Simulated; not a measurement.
**Mn3InC: which magnetic order is lowest**

Does Mn3InC prefer parallel or opposed moments?

Calculated with an electronic-structure code; PBE; plane-wave spin-polarised DFT, collinear, PAW, self-consistent single point; PAW set soft_1.

## (1) Starting point

It takes space group Pm-3m (No. 221, cubic). Conventional cell: a = 3.949 Å, b = 3.949 Å, c = 3.949 Å, α = 90.00°, β = 90.00°, γ = 90.00°. Mn has 2 C at 1.97 Å and 8 Mn at 2.79 Å and 4 In at 2.79 Å nearest. Nearest to In lie 12 Mn at 2.79 Å. C has 6 Mn at 1.97 Å nearest. Farther neighbours are not listed.

As a file:

```cif
data_structure
_symmetry_space_group_name_H-M 'P 1'
_symmetry_Int_Tables_number 1
_cell_length_a 3.9487
_cell_length_b 3.9487
_cell_length_c 3.9487
_cell_angle_alpha 90.000
_cell_angle_beta 90.000
_cell_angle_gamma 90.000
_cell_volume 61.57
loop_
_atom_site_label
_atom_site_type_symbol
_atom_site_fract_x
_atom_site_fract_y
_atom_site_fract_z
_atom_site_occupancy
Mn1 Mn 0.50000 0.00000 0.00000 1
Mn2 Mn 0.00000 0.00000 0.50000 1
Mn3 Mn 0.00000 0.50000 0.00000 1
In4 In 0.50000 0.50000 0.50000 1
C5 C 0.00000 0.00000 0.00000 1
```

## (2) Run 1 (ferro +++)

The first start has every moment pointing the same way.

input.yaml

```yaml
crystal:
  lattice:
    - [3.948665, 0.0, 0.0]
    - [0.0, 3.948665, 0.0]
    - [0.0, 0.0, 3.948665]
  atoms:
    - { symbol: Mn, position: [0.5, 0.0, 0.0], spin: 3.5 }
    - { symbol: Mn, position: [0.0, 0.0, 0.5], spin: 3.5 }
    - { symbol: Mn, position: [0.0, 0.5, 0.0], spin: 3.5 }
    - { symbol: In, position: [0.5, 0.5, 0.5] }
    - { symbol: C, position: [0.0, 0.0, 0.0] }
magnetization:
  spin_polarized: true
kpoints:
  mp_grid: { grid: [8, 8, 8] }
hamiltonian:
  xc: pbe
  pseudopotentials: { kind: paw, paw: { folder: soft_1 } }
scf:
  occupations: { method: fermi_dirac, width: 0.05 }
  lower_state_search: "off"
checkpoint:
  write: ground.run
  compress: false
  write_wavefunctions: false
  write_every: 100000
```

Command:

```bash
dft run input.yaml --threads 4 --pin off --max-ram 8192MiB --backend cpu --events-out ev --progress --plain --runs-dir out
```

Numbers of over 12 decimals in the logs are rounded to 6 here.

The program printed:

```text
Engine: dft, aarch64-unknown-linux-gnu
Pseudopotentials: kind: paw
Pseudopotential: Mn, paw, valence charge 15, recommended cutoff 420 eV (normal), soft_1/Mn.paw
Pseudopotential: In, paw, valence charge 13, recommended cutoff 420 eV (normal), soft_1/In.paw
Pseudopotential: C, paw, valence charge 4, recommended cutoff 420 eV (normal), soft_1/C.paw
Functional definition: PBE
  parameter kappa = 0.804
  parameter beta = 0.066725
  exchange = pbe_x(kappa = kappa, mu = beta*pi^2/3)
  correlation = pbe_c(beta = beta)
Crystal: 5 atoms, lattice volume = 61.567 Å³
Basis set: ecut = 420 eV, 1213 PW (Γ)
Bands: 44, of which v1, the nominal top of the filled ones, is band 31 counted from 1 (30 counted from 0)
Symmetry: 48 space group operations
Space group: Pm-3m (ITA 221), of the structure as read, at distance tolerance 3.9e-5 Å
Magnetic group: BNS 221.92 (UNI 1594), of the structure as read, at distance tolerance 3.9e-5 Å
k-points: 35 of 512
Non-local potential: Mn, projectors of the file, l = 0: 3, l = 1: 2, l = 2: 3, l = 3: 1
Non-local potential: In, projectors of the file, l = 0: 2, l = 1: 2, l = 2: 2, l = 3: 1
Non-local potential: C, projectors of the file, l = 0: 2, l = 1: 2, l = 2: 1
PAW form: soft (Blöchl's): semilocal exchange-correlation on the pseudo side does not see the compensation charge
PAW one-centre angular grid: Mn, 590 points (default); XC on 64 Gauss nodes
PAW one-centre angular grid: In, 590 points (default); XC on 64 Gauss nodes
PAW one-centre angular grid: C, 110 points (default); XC on 64 Gauss nodes
Initial density: superposition of atomic densities (chi_scale 0.1, normalization cell, long waves kept (reshape's long-wave potential 0.01 eV rms))
Starting moments: Σ|m| = 10.5 μB on 3 of 5 sites
Initial wavefunctions: pseudopotential atomic-orbital guess
Functional: x = pbe(κ = 0.804, μ = 0.219515), c = pbe(β = 0.066725)
SCF iter   1: F=—  HF=-17545.912879 eV  |F-HF|=—  |Δ(HF+E_count)|=         —  Δρ=5.17e-2 (↑3.02e-2 ↓5.17e-2)  dr2=4.85e0  dr2_m=3.82e-1  M=8.645 μB ∫|m|=9.196 μB  β_m=0.30  ethr=3.10e-3  ⟨swp⟩=6.3  Hψ=10812  notcnv=0
preconditioner: auto → Kerker (q_TF=auto, 2.731 Å⁻¹)  [metal: Δε(μ)=0.012 eV  Ē_g=10.519 eV  σ=0.050 eV  W_gap=0.06  n_scr=18 (ndim 8)  ℏωp=29.2 eV  f_vac=0.000  D(μ)=3.17/eV (n_scr^D=26)]
spin=Collinear: Kerker preconditioning applied to the charge; magnetization (m = ρ↑ − ρ↓) channel mixes plain (no charge-response kernel on spin).
SCF iter   2: F=—  HF=-17545.386749 eV  |F-HF|=—  |Δ(HF+E_count)|=   5.26e-1  Δρ=4.16e-2 (↑2.52e-2 ↓4.16e-2)  dr2=2.20e0  dr2_m=4.38e-1  M=8.479 μB ∫|m|=9.107 μB  β_m=0.30  ethr=3.10e-3  ⟨swp⟩=2.0  Hψ=4208  notcnv=0  defer=257
Mixer restart at iter 2: flushing history
spin-set hold released at iteration 2 (the charge has settled, or the pull on large starting moments outlasts its swing): the magnetisation degrees of freedom join the quasi-Newton model from the next iteration; the mixer history was flushed
SCF iter   3: F=—  HF=-17545.219743 eV  |F-HF|=—  |Δ(HF+E_count)|=   1.67e-1  Δρ=3.35e-2 (↑2.20e-2 ↓3.35e-2)  dr2=1.11e0  dr2_m=3.45e-1  M=8.266 μB ∫|m|=8.939 μB  β_m=0.60  ethr=3.10e-3  ⟨swp⟩=2.0  Hψ=3384  notcnv=0  defer=257
SCF iter   4: F=—  HF=-17545.114350 eV  |F-HF|=—  |Δ(HF+E_count)|=   1.05e-1  Δρ=1.67e-2 (↑1.67e-2 ↓1.67e-2)  dr2=5.68e-2  dr2_m=1.50e-1  M=7.344 μB ∫|m|=8.173 μB  β_m=0.82  ethr=1.79e-3  ⟨swp⟩=2.0  Hψ=4287  notcnv=0  defer=266
SCF iter   5: F=—  HF=-17545.236383 eV  |F-HF|=—  |Δ(HF+E_count)|=   1.22e-1  Δρ=1.95e-2 (↑1.95e-2 ↓5.05e-3)  dr2=1.33e-1  dr2_m=7.77e-2  M=6.221 μB ∫|m|=7.089 μB  β_m=0.91  ethr=9.16e-5  ⟨swp⟩=2.3  Hψ=4881  notcnv=0  defer=266
SCF iter   6: F=—  HF=-17545.248465 eV  |F-HF|=—  |Δ(HF+E_count)|=   1.21e-2  Δρ=9.12e-3 (↑4.78e-3 ↓9.12e-3)  dr2=9.15e-2  dr2_m=3.46e-3  M=6.133 μB ∫|m|=6.962 μB  β_m=0.85  ethr=9.16e-5  ⟨swp⟩=2.2  Hψ=5959  notcnv=0  defer=268
SCF iter   7: F=—  HF=-17545.242036 eV  |F-HF|=—  |Δ(HF+E_count)|=   6.43e-3  Δρ=5.71e-3 (↑5.71e-3 ↓2.54e-3)  dr2=3.04e-2  dr2_m=2.72e-3  M=5.959 μB ∫|m|=6.718 μB  β_m=0.93  ethr=9.16e-5  ⟨swp⟩=2.1  Hψ=4560  notcnv=0  defer=254
SCF iter   8: F=—  HF=-17545.237380 eV  |F-HF|=—  |Δ(HF+E_count)|=   4.66e-3  Δρ=9.53e-4 (↑4.19e-4 ↓9.53e-4)  dr2=9.93e-4  dr2_m=5.23e-5  M=5.995 μB ∫|m|=6.750 μB  β_m=0.86  ethr=4.90e-5  ⟨swp⟩=2.0  Hψ=4033  notcnv=0  defer=254
SCF iter   9: F=—  HF=-17545.237217 eV  |F-HF|=—  |Δ(HF+E_count)|=   1.63e-4  Δρ=3.36e-4 (↑3.36e-4 ↓1.23e-4)  dr2=3.88e-5  dr2_m=2.61e-5  M=5.973 μB ∫|m|=6.722 μB  β_m=0.93  ethr=1.60e-6  ⟨swp⟩=2.6  Hψ=4613  notcnv=0  defer=254
SCF iter  10: F=—  HF=-17545.237230 eV  |F-HF|=—  |Δ(HF+E_count)|=   1.33e-5  Δρ=7.38e-5 (↑7.38e-5 ↓2.83e-5)  dr2=6.38e-6  dr2_m=5.48e-7  M=5.966 μB ∫|m|=6.712 μB  β_m=0.97  ethr=6.25e-8  ⟨swp⟩=1.8  Hψ=3652  notcnv=0  defer=254
SCF iter  11: F=—  HF=-17545.237229 eV  |F-HF|=—  |Δ(HF+E_count)|=   1.04e-6  Δρ=2.22e-5 (↑9.40e-6 ↓2.22e-5)  dr2=2.10e-7  dr2_m=9.37e-8  M=5.966 μB ∫|m|=6.712 μB  β_m=0.98  ethr=1.03e-8  ⟨swp⟩=2.0  Hψ=4029  notcnv=0  defer=254
SCF iter  12: F=-17545.237229 eV  HF=-17545.237229 eV  |F-HF|=3.40e-9  |Δ(HF+E_count)|=   4.86e-8  Δρ=5.87e-6 (↑5.87e-6 ↓5.57e-6)  dr2=1.65e-8  dr2_m=1.49e-8  M=5.965 μB ∫|m|=6.711 μB  ethr=1.61e-10  ⟨swp⟩=2.0  Hψ=5551  notcnv=0
SCF 1 converged in 12 iterations: F = -17545.237229 eV  dr2 = 1.65e-8
  greatest PAW one-centre occupation: 1.001 electrons in one spin orbital (limit 2), on the Mn atom at site 0 (counted from 0), in its partial waves of l = 1
SCF converged after 12 iterations
Magnetization: 5.9650 μB (33.9825 up, 28.0175 down)
Absolute magnetization: 6.7184 μB (∫|ρ↑−ρ↓|, with the PAW one-centre terms)
Spin contamination: 0.1211 ħ² per cell (⟨S²⟩ above its minimum at these occupations)
Per-site moments (μB) at R_I (Å): [(1.836625, 0.81441215625), (1.836625, 0.81441215625), (1.836625, 0.81441215625), (-0.084565, 1.151753), (-0.170194, 0.81441215625)]
Free energy (F): -17545.237229 eV
Harris-Foulkes:  -17545.237229 eV  (|F-HF|=3.40e-9)
Internal energy: -17545.190817 eV  (E = F + TS)
E sigma→0 (E₀):  -17545.214023 eV
Entropy (-TS):   -0.046412 eV (-9.282 meV/atom)
Fermi energy:    16.464712 eV
--- Per-component energies (eV) ---
  E_band       = -559.175042
  E_kinetic    = 1267.671412
  E_local      = -7126.462966  (includes V_loc(G=0)·N_el)
  E_nonlocal   = 1727.300589
  E_hartree    = 2741.169962
  E_xc         = -520.124593
  E_vxc        = -569.951911  (∫ρ·V_xc dr)
  E_paw        = -8293.973789  (= ΣΔE_a)
  E_vpaw       = -1340.071254  (= ΣTr[D̂ρ^β])
  E_aug_tail   = 0.000501  (compensation charges beyond the density's cutoff)
  E_ewald      = -7340.771933
  E_smearing   = -0.046412  (= −TS)
  E_closure    = 0.000000  (closes the sum)
  Σ components = -17545.237229   (vs F -17545.237229, Δ=0.00e0)
```

Elapsed: 3.3 s, on 4 threads of Arm Neoverse V1, shared host; peak memory 0.43 GiB; 12 s of CPU time.

Site moment by atom:

```tsv
atom	site moment (μB)
Mn1	1.84
Mn2	1.84
Mn3	1.84
In4	-0.08
C5	-0.17
```

The run ends ferromagnetic, with moments up to 1.84 μB.

## (3) Run 2 (antiferro q=(1/2,1/2,1/2) +−+−+−)

Wavevectors q are in fractions of the reciprocal vectors of the first cell as typed.

Opposed moments come next; the k mesh has the same density, so that energies compare.

This order needs a doubled cell of 10 atoms.

input.yaml, the sections that differ from step 2:

```yaml
crystal:
  lattice:
    - [7.89733, 0.0, 0.0]
    - [3.948665, 3.948665, 0.0]
    - [3.948665, 0.0, 3.948665]
  atoms:
    - { symbol: Mn, position: [0.25, 0.0, 0.0], spin: 3.5 }
    - { symbol: Mn, position: [0.75, 0.0, 0.0], spin: -3.5 }
    - { symbol: Mn, position: [0.75, 0.0, 0.5], spin: 3.5 }
    - { symbol: Mn, position: [0.25, 0.0, 0.5], spin: -3.5 }
    - { symbol: Mn, position: [0.75, 0.5, 0.0], spin: 3.5 }
    - { symbol: Mn, position: [0.25, 0.5, 0.0], spin: -3.5 }
    - { symbol: In, position: [0.75, 0.5, 0.5] }
    - { symbol: In, position: [0.25, 0.5, 0.5] }
    - { symbol: C, position: [0.0, 0.0, 0.0] }
    - { symbol: C, position: [0.5, 0.0, 0.0] }
kpoints:
  mp_grid: { grid: [4, 8, 8] }
output:
  write_density: true
  write_potential: true
  elf: true
  volumetric_format: npy
# magnetization, hamiltonian, scf, checkpoint: as in step 2
```

The program printed:

```text
[...]
Crystal: 10 atoms, lattice volume = 123.135 Å³
Basis set: ecut = 420 eV, 2421 PW (Γ)
Bands: 87, of which v1, the nominal top of the filled ones, is band 62 counted from 1 (61 counted from 0)
Symmetry: 12 space group operations
[...]
k-points: 35 of 256
[...]
Starting moments: Σ|m| = 21 μB on 6 of 10 sites
Starting magnetic order: antiferromagnet; a translation exchanges its spin sublattices: spin-degenerate at every k-point
[...]
SCF iter   1: F=—  HF=-35091.610031 eV  |F-HF|=—  |Δ(HF+E_count)|=         —  Δρ=4.66e-2 (↑4.66e-2 ↓4.66e-2)  dr2=1.00e1  dr2_m=1.21e0  M=0.000 μB ∫|m|=17.751 μB  β_m=0.30  ethr=3.10e-3  ⟨swp⟩=4.4  Hψ=9477  notcnv=0  defer=208
[...]
SCF iter  14: F=-35090.382106 eV  HF=-35090.382106 eV  |F-HF|=4.52e-9  |Δ(HF+E_count)|=   5.88e-8  Δρ=3.59e-6 (↑3.59e-6 ↓3.59e-6)  dr2=1.41e-8  dr2_m=1.02e-8  M=0.000 μB ∫|m|=11.695 μB  ethr=8.06e-11  ⟨swp⟩=8.3  Hψ=9812  notcnv=0
SCF 1 converged in 14 iterations: F = -35090.382106 eV  dr2 = 1.41e-8
[...]
SCF converged after 14 iterations
Magnetization: 0.0000 μB (62.0000 up, 62.0000 down)
Absolute magnetization: 11.7058 μB (∫|ρ↑−ρ↓|, with the PAW one-centre terms)
[...]
Per-site moments (μB) at R_I (Å): [(1.625511, 0.81441215625), (-1.625511, 0.81441215625), (1.625511, 0.81441215625), (-1.625511, 0.81441215625), (1.625511, 0.81441215625), (-1.625511, 0.81441215625), (0.000820813, 1.151753), (-0.000820813, 1.151753), (-1.6147499360664642e-17, 0.81441215625), (-3.0821513507648716e-17, 0.81441215625)]
Free energy (F): -35090.382106 eV
[...]
Internal energy: -35090.289981 eV  (E = F + TS)
E sigma→0 (E₀):  -35090.336044 eV
Entropy (-TS):   -0.092125 eV (-9.213 meV/atom)
Fermi energy:    16.335361 eV
[...]
--- Band table (eV; the first three rows and the last of 70) ---
  k-point 0 ↑: bands = [... 58 lower, 15.5059, 15.5059, 15.9573, 16.4769, 16.4769, 16.5113, 17.1430, 17.1430, ... 21 higher]
  k-point 1 ↑: bands = [... 58 lower, 15.5193, 15.5863, 16.0162, 16.3390, 16.4684, 16.5495, 17.0891, 17.2592, ... 21 higher]
  k-point 2 ↑: bands = [... 58 lower, 15.5731, 15.7171, 15.9809, 16.1311, 16.4356, 16.5920, 16.9440, 17.3143, ... 21 higher]
  k-point 34 ↓: bands = [... 58 lower, 15.2474, 15.2474, 16.3737, 16.5133, 16.6367, 16.6367, 17.1721, 17.2268, ... 21 higher]
```

The job ended after 10 s (4 threads; peak memory 0.87 GiB; 40 s of CPU time).

Site moment by atom:

```tsv
atom	site moment (μB)
Mn1	1.63
Mn2	-1.63
Mn3	1.63
Mn4	-1.63
Mn5	1.63
Mn6	-1.63
In7	0.00
In8	0.00
C9	0.00
C10	0.00
```

The run ends antiferromagnetic, with moments up to 1.63 μB, 9.24 meV an atom above the first run in free energy.

## (4) Order 3, typed as antiferro q=(0,0,1/2) +−+−+−

A self-consistent run from these starting moments shows which magnetic state they lead to.

This order needs a doubled cell of 10 atoms.

This run holds the same structure in another cell (a 7.897 → 3.949 Å, b 5.584 → 3.949 Å, c 5.584 → 7.897 Å, α 60.0 → 90.0°, β 45.0 → 90.0°, γ 45.0 → 90.0°).

input.yaml, the sections that differ from step 3:

```yaml
crystal:
  lattice:
    - [3.948665, 0.0, 0.0]
    - [0.0, 3.948665, 0.0]
    - [0.0, 0.0, 7.89733]
  atoms:
    - { symbol: Mn, position: [0.5, 0.0, 0.0], spin: 3.5 }
    - { symbol: Mn, position: [0.5, 0.0, 0.5], spin: -3.5 }
    - { symbol: Mn, position: [0.0, 0.0, 0.25], spin: 3.5 }
    - { symbol: Mn, position: [0.0, 0.0, 0.75], spin: -3.5 }
    - { symbol: Mn, position: [0.0, 0.5, 0.0], spin: 3.5 }
    - { symbol: Mn, position: [0.0, 0.5, 0.5], spin: -3.5 }
    - { symbol: In, position: [0.5, 0.5, 0.25] }
    - { symbol: In, position: [0.5, 0.5, 0.75] }
    - { symbol: C, position: [0.0, 0.0, 0.0] }
    - { symbol: C, position: [0.0, 0.0, 0.5] }
kpoints:
  mp_grid: { grid: [8, 8, 4] }
# magnetization, hamiltonian, scf, checkpoint: as in step 3
# output: removed
```

The program printed:

```text
[...]
Crystal: 10 atoms, lattice volume = 123.135 Å³
Basis set: ecut = 420 eV, 2435 PW (Γ)
Bands: 87, of which v1, the nominal top of the filled ones, is band 62 counted from 1 (61 counted from 0)
Symmetry: 8 space group operations
[...]
k-points: 45 of 256 (time reversal used)
[...]
Starting moments: Σ|m| = 21 μB on 6 of 10 sites
[...]
Free energy (F): -35090.376060 eV
[...]
Internal energy: -35090.284642 eV  (E = F + TS)
E sigma→0 (E₀):  -35090.330351 eV
Entropy (-TS):   -0.091418 eV (-9.142 meV/atom)
Fermi energy:    16.392138 eV
[...]
[key lines of the parts left out:]
SCF converged after 17 iterations
Magnetization: 0.0000 μB (62.0000 up, 62.0000 down)
```

It took 22 s on 4 threads; peak memory 0.85 GiB.

Site moment by atom:

```tsv
atom	site moment (μB)
Mn1	1.72
Mn2	-1.72
Mn3	1.96
Mn4	-1.96
Mn5	1.72
Mn6	-1.72
In7	-0.02
In8	0.02
C9	-0.09
C10	0.09
```

The run ends antiferromagnetic, with moments up to 1.96 μB, 9.84 meV an atom above the first run in free energy.

(Part 1 of 2 ends here.)

[Logs and program files are shortened in this print: banners, set-up blocks, solver, clock and traceback lines can be left out without a mark of their own.]

[Logs are printed without paths, hosts, clocks, repeated set-up lines and the standing remarks that a program may print on its own settings, such as how far it seeks lower states.]

[Hosts, paths, dates, database ids (printed as entryN), source tags and the programs' standing remarks are cut or masked in the printed files.]

[Where a cell is said to come from a database of computed structures, the database is the Materials Project.]
